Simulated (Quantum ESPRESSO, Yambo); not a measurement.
# A GW chain in Yambo: CaF2 (Fluorite), part 3 of 3

How does a plane-wave GW calculation on CaF2 (Fluorite) run from the first input to the gap?

Quantum ESPRESSO 7.5 and Yambo 5.3.0; PBE and many-body steps on it, plane waves. Known limits of the many-body steps: not at the basis limit; coarse k mesh.

So far. Step 3 (Bands along the symmetry lines): The gap is 7.332 eV, as in the run before at this level. Step 4 (Empty states on the mesh, 4×4×4 mesh, 104 bands): On this mesh the gap is 7.332 eV.

## Step 6: Screening and self-energy, 4×4×4 mesh, 104 bands, screening to 163.3 eV

Now the one-shot GW correction: screening in the RPA, then the self-energy of the levels asked for.

This step: G0W0 on PBE, plane waves, norm-conserving pseudopotentials.

File gw1.in:

```
HF_and_locXC
gw0
dyson
ppa
em1d
rim_cut
RandQpts= 1000000
RandGvec= 1 RL
EXXRLvcs= 72 Ry
VXCRLvcs= 288 Ry
Chimod= "HARTREE"
% BndsRnXp
 1 | 104 |
%
NGsBlkXp= 12 Ry
% LongDrXp
 1 | 1 | 1 |
%
% GbndRnge
 1 | 104 |
%
DysSolver= "n"
ExtendOut
PPAPntXp= 27.21138 eV
% QPkrange
 7 | 7 | 11 | 14 |
 1 | 1 | 11 | 14 |
%
```

Launch:

```sh
> OMP_NUM_THREADS=1 mpirun -n 4 yambo -F gw1.in -J gw1 -C gw1 > gw1.log
```

The program printed:

```text
 Yambo, version 5.3.0

 [02] CORE Variables Setup
 =========================

  [... cell, symmetries and grids as in the set-up ...]

  [02.05] Energies & Occupations
  ==============================

  [X] === General ===
  [X] Electronic Temperature                        :  0.000000  0.000000 [eV K]
  [X] Bosonic    Temperature                        :  0.000000  0.000000 [eV K]
  [X] Finite Temperature mode                       : no
  [X] El. density                                   :  0.58914E+24 [cm-3]
  [X] Fermi Level                                   :  3.395697 [eV]

  [X] === Gaps and Widths ===
  [X] Conduction Band Min                           :  7.332238 [eV]
  [X] Valence Band Max                              :  0.000000 [eV]
  [X] Filled Bands                                  :  12
  [X] Empty Bands                                   :   13  104
  [X] Direct Gap                                    :  7.584991 [eV]
  [X] Direct Gap localized at k                     :  1
  [X] Indirect Gap                                  :  7.332238 [eV]
  [X] Indirect Gap between kpts                     :   7   1
  [X] Last valence band width                       :  0.829785 [eV]
  [X] 1st conduction band width                     :  2.070350 [eV]

 [03] Transferred momenta grid and indexing
 ==========================================

 IBZ Q-points                                      :   8
 BZ  Q-points                                      :   64

 K/Q-points units:
 rlu = crystal or reduced units; cc = cartesian coordinates; iku = interal k-units

 Q [1]          [rlu]:  0.000000  0.000000  0.000000
 Q [2]          [rlu]:  0.45732E-17  0.45732E-17  0.25000
 Q [3]          [rlu]: -0.91463E-17 -0.91463E-17 -0.50000
 Q [4]          [rlu]:  0.17148E-17  0.25000      0.25000
 Q [5]          [rlu]:  0.35773E-17  0.25000      0.50000
 Q [6]          [rlu]: -0.91463E-17  0.25000     -0.25000
 Q [7]          [rlu]: -0.34296E-17 -0.50000     -0.50000
 Q [8]          [rlu]:  0.250000 -0.500000 -0.250000

 [04] Coloumb potential Random Integration (RIM)
 ===============================================

  [04.01] RIM initialization
  ==========================

  * Diagonal components only detected *

  8 x (sBL volume)        :  0.112787 [a.u.]
  sBZ random points       :  1000000
  Points outside the sBZ  :   7968281
  RL volume               :  0.902294 [a.u.]
  Integrated volume       :  0.905885 [a.u.]

  [04.02] RIM integrals
  =====================

  Gamma point sphere radius             :  0.087640 [a.u.]
  Points outside the sphere             :   800476
  [Int_sBZ(q=0) 1/q^2]*(Vol_sBZ)^(-1/3) =:  7.776341
                                 should be <:  7.795600

  Summary of Coulomb integrals for non-metallic bands |Q|[au] RIM/Bare

  Q [1] 0.100000E-4 0.997530 * Q [2] 0.263591 1.070250
  Q [4] 0.304368 1.068537 * Q [6] 0.430442 1.029264
  Q [5] 0.504738 1.023645 * Q [3] 0.527181 1.020007
  Q [7] 0.608736 1.016961 * Q [8] 0.680588 1.014075

 [05] Dipoles
 ============

  [05.01] Setup: observables and procedures
  =========================================

 [06] Dynamic Dielectric Matrix (PPA)
 ====================================

 [WR./gw1//ndb.pp]---------------------------------------------------------------
  Brillouin Zone Q/K grids (IBZ/BZ)                :    8   64    8   64
  RL vectors                                       :   3527 [WF]
  Coulomb cutoff potential                         : none
  Electronic Temperature                           :  0.000000 [K]
  Bosonic    Temperature                           :  0.000000 [K]
  PPA    diel. fun.  energies                      : Perdew, Burke & Ernzerhof(X)+Perdew, Burke & Ernzerhof(C)
  wavefunctions                                    : Perdew, Burke & Ernzerhof(X)+Perdew, Burke & Ernzerhof(C)
  Global Gauge                                     : length
  X matrix size                                    :  229
  X band range                                     :    1  104
  X e/h energy range                               : -1.000000 -1.000000 [eV]
  X Time ordering                                  : R
  X Hxc Kernel                                     : HARTREE
  X Drude frequency                                :  0.000000  0.000000
  X poles                                          :  100.0000 [o/o]
  RL vectors in the sum                            :   3527
  [r,Vnl] included                                 : yes
  Field direction                                  :  0.577350E-5  0.577350E-5  0.577350E-5
  BZ energy Double Grid                            : no
  BZ energy DbGd points                            : 0
  BZ Q point size factor                           : -1.000000
  X Optical Averaged directions                    : none

 [07] Local Exchange-Correlation + Non-Local Fock
 ================================================

 [VXC] Plane waves :  22659
 [EXS] Plane waves :  2837

 QP @ state[ 1 ] K range:  1  1
 QP @ state[ 1 ] b range:  11  14
 QP @ state[ 2 ] K range:   7   7
 QP @ state[ 2 ] b range:  11  14

 [xc] Functional : Perdew, Burke & Ernzerhof(X)+Perdew, Burke & Ernzerhof(C)
 [xc] LIBXC used to calculate xc functional
  PP Number of Atomic Species                      :  2
  NLCC RL compoments                               :  22659
  PP Number of Atomic Species                      :  2
  NLCC RL compoments                               :  22659

 [xc] E_xc :  -14.53482 [Ha]
      E_xc :  -29.06964 [Ry]

  Local XC kind (lXC) : Perdew, Burke & Ernzerhof(X)+Perdew, Burke & Ernzerhof(C)
  Non-Local XC kind (nlXC) : Hartree-Fock

  Corrections @ K [1] :  [eV]
 <11|nlXC|11> = -30.27464  0.22397E-16 <11|lXC|11> = -22.74376  0.75527E-15
 <12|nlXC|12> = -30.27452  0.21068E-17 <12|lXC|12> = -22.74376  0.000000
 <13|nlXC|13> = -5.124455  0.10790E-17 <13|lXC|13> = -9.285604  0.94408E-16
 <14|nlXC|14> = -7.273111  0.61587E-18 <14|lXC|14> = -14.76295  0.000000

  Corrections @ K [7] :  [eV]
 <11|nlXC|11> = -30.05475 -0.70378E-17 <11|lXC|11> = -22.57272 -0.75527E-15
 <12|nlXC|12> = -30.68654 -0.20153E-16 <12|lXC|12> = -23.18221  0.37763E-15
 <13|nlXC|13> = -7.394852 -0.19211E-18 <13|lXC|13> = -13.31173  0.14161E-15
 <14|nlXC|14> = -8.417165  0.18060E-17 <14|lXC|14> = -15.90136  0.37763E-15

 [08] Dyson equation: Newton solver
 ==================================

  [08.01] G0W0 (W PPA)
  ====================

  [  GW  ] Bands range     :    1  104
  [GW/PPA] G damping       :  0.100000 [eV]

  QP @ state[ 1 ] K range:  1  1
  QP @ state[ 1 ] b range:  11  14
  QP @ state[ 2 ] K range:   7   7
  QP @ state[ 2 ] b range:  11  14

   Sc/G bands                                       :    1  104
   Sc/G damping                                     :  0.100000 ev
   Sc bands terminator                              : no
   Sx RL components                                 :  2837

   QP @ state[ 1 ] K range                          :  1  1
   QP @ state[ 1 ] b range                          :  11  14
   QP @ state[ 2 ] K range                          :   7   7
   QP @ state[ 2 ] b range                          :  11  14
   GF energies kind                                 : Perdew, Burke & Ernzerhof(X)+Perdew, Burke & Ernzerhof(C)
   GF WF`s kind                                     : Perdew, Burke & Ernzerhof(X)+Perdew, Burke & Ernzerhof(C)
   Xs energies kind                                 : Perdew, Burke & Ernzerhof(X)+Perdew, Burke & Ernzerhof(C)
   Xs WF`s kind                                     : Perdew, Burke & Ernzerhof(X)+Perdew, Burke & Ernzerhof(C)

 [11] Game Over & Game summary
```

Numbers from this step:

```
G0W0 gap on the points computed              : 10.25 eV
starting gap on the mesh                     : 7.332 eV
k of the valence top                         : 0, -0.5, -0.5
k of the conduction bottom                   : 0, 0, 0
least direct G0W0 gap on the computed points : 10.57 eV
Z at the valence top                         : 0.8152
Z at the conduction bottom                   : 0.8904
```

The gap on the mesh goes from 7.33 eV to 10.25 eV, a correction of +2.92 eV.

Limits: finite bands, cutoff and mesh; coarse k mesh. v1 is the top filled band, c1 the lowest empty one. Levels before and after the correction, in eV, zero at the valence-band top of each column:

```
           conduction bottom  valence top
Kohn-Sham               7.33         0.00
     G0W0              10.25         0.00
```

```
                      level  energy (eV)
Kohn-Sham           Γ v2-v1       -0.253
Kohn-Sham              Γ c1        7.332
Kohn-Sham              Γ c2        9.190
Kohn-Sham  (0 -0.5 -0.5) v2       -0.358
Kohn-Sham  (0 -0.5 -0.5) v1        0.000
Kohn-Sham  (0 -0.5 -0.5) c1        8.145
Kohn-Sham  (0 -0.5 -0.5) c2        9.541
     G0W0           Γ v2-v1       -0.323
     G0W0              Γ c1       10.248
     G0W0              Γ c2       14.351
     G0W0  (0 -0.5 -0.5) v2       -0.413
     G0W0  (0 -0.5 -0.5) v1        0.000
     G0W0  (0 -0.5 -0.5) c1       12.491
     G0W0  (0 -0.5 -0.5) c2       14.744
```

## Step 7: Where the time went

Times are wall times on the hardware named with each run, good to a factor of about two.

```
                          step   time  memory (GiB)
                  ground state    5 s          0.23
bands along the symmetry lines    5 s          0.21
      empty states on the mesh  6.3 s          0.29
```

## Step 8: Summary of results

```yaml
pbe_gap: 7.33 eV, indirect
g0w0_gap_on_the_mesh: 10.25 eV
gw_settings: 4×4×4 mesh, 104 bands, screening to 163.3 eV, Godby-Needs plasmon pole
known_limits: not at the basis limit; coarse k mesh
```

G0W0 moves the gap on the mesh from 7.33 eV to 10.25 eV (+2.92 eV), with Z of 0.82 and 0.89 at the edges. Only 2 of the mesh's irreducible points were corrected, so a valley elsewhere could overtake. The dearest step here is «screening and self-energy». Bands and cutoff are finite, so the gap is not at the basis limit. The miss can reach some tenths of an eV and take either sign; the mesh is an error of its own. In the G0W0 run levels were corrected at 2 k points alone, so a gap called «on the mesh» is the least over those, and an edge elsewhere would be missed. The 4×4×4 mesh is coarse for this cell, which bears on the long-range parts of exchange and screening.

[Paths, hosts, dates, memory and timing lines, banners, echoed tables and standing remarks are left out of the program output.]

[Logs are printed without paths, hosts, clocks, repeated set-up lines and the standing remarks that a program may print on its own settings, such as how far it seeks lower states.]

[Runs of the session that timed out or met a known fault of the program may be left out.]

[Hosts, paths, dates, database ids (printed as entryN), source tags and the programs' standing remarks are cut or masked in the printed files.]
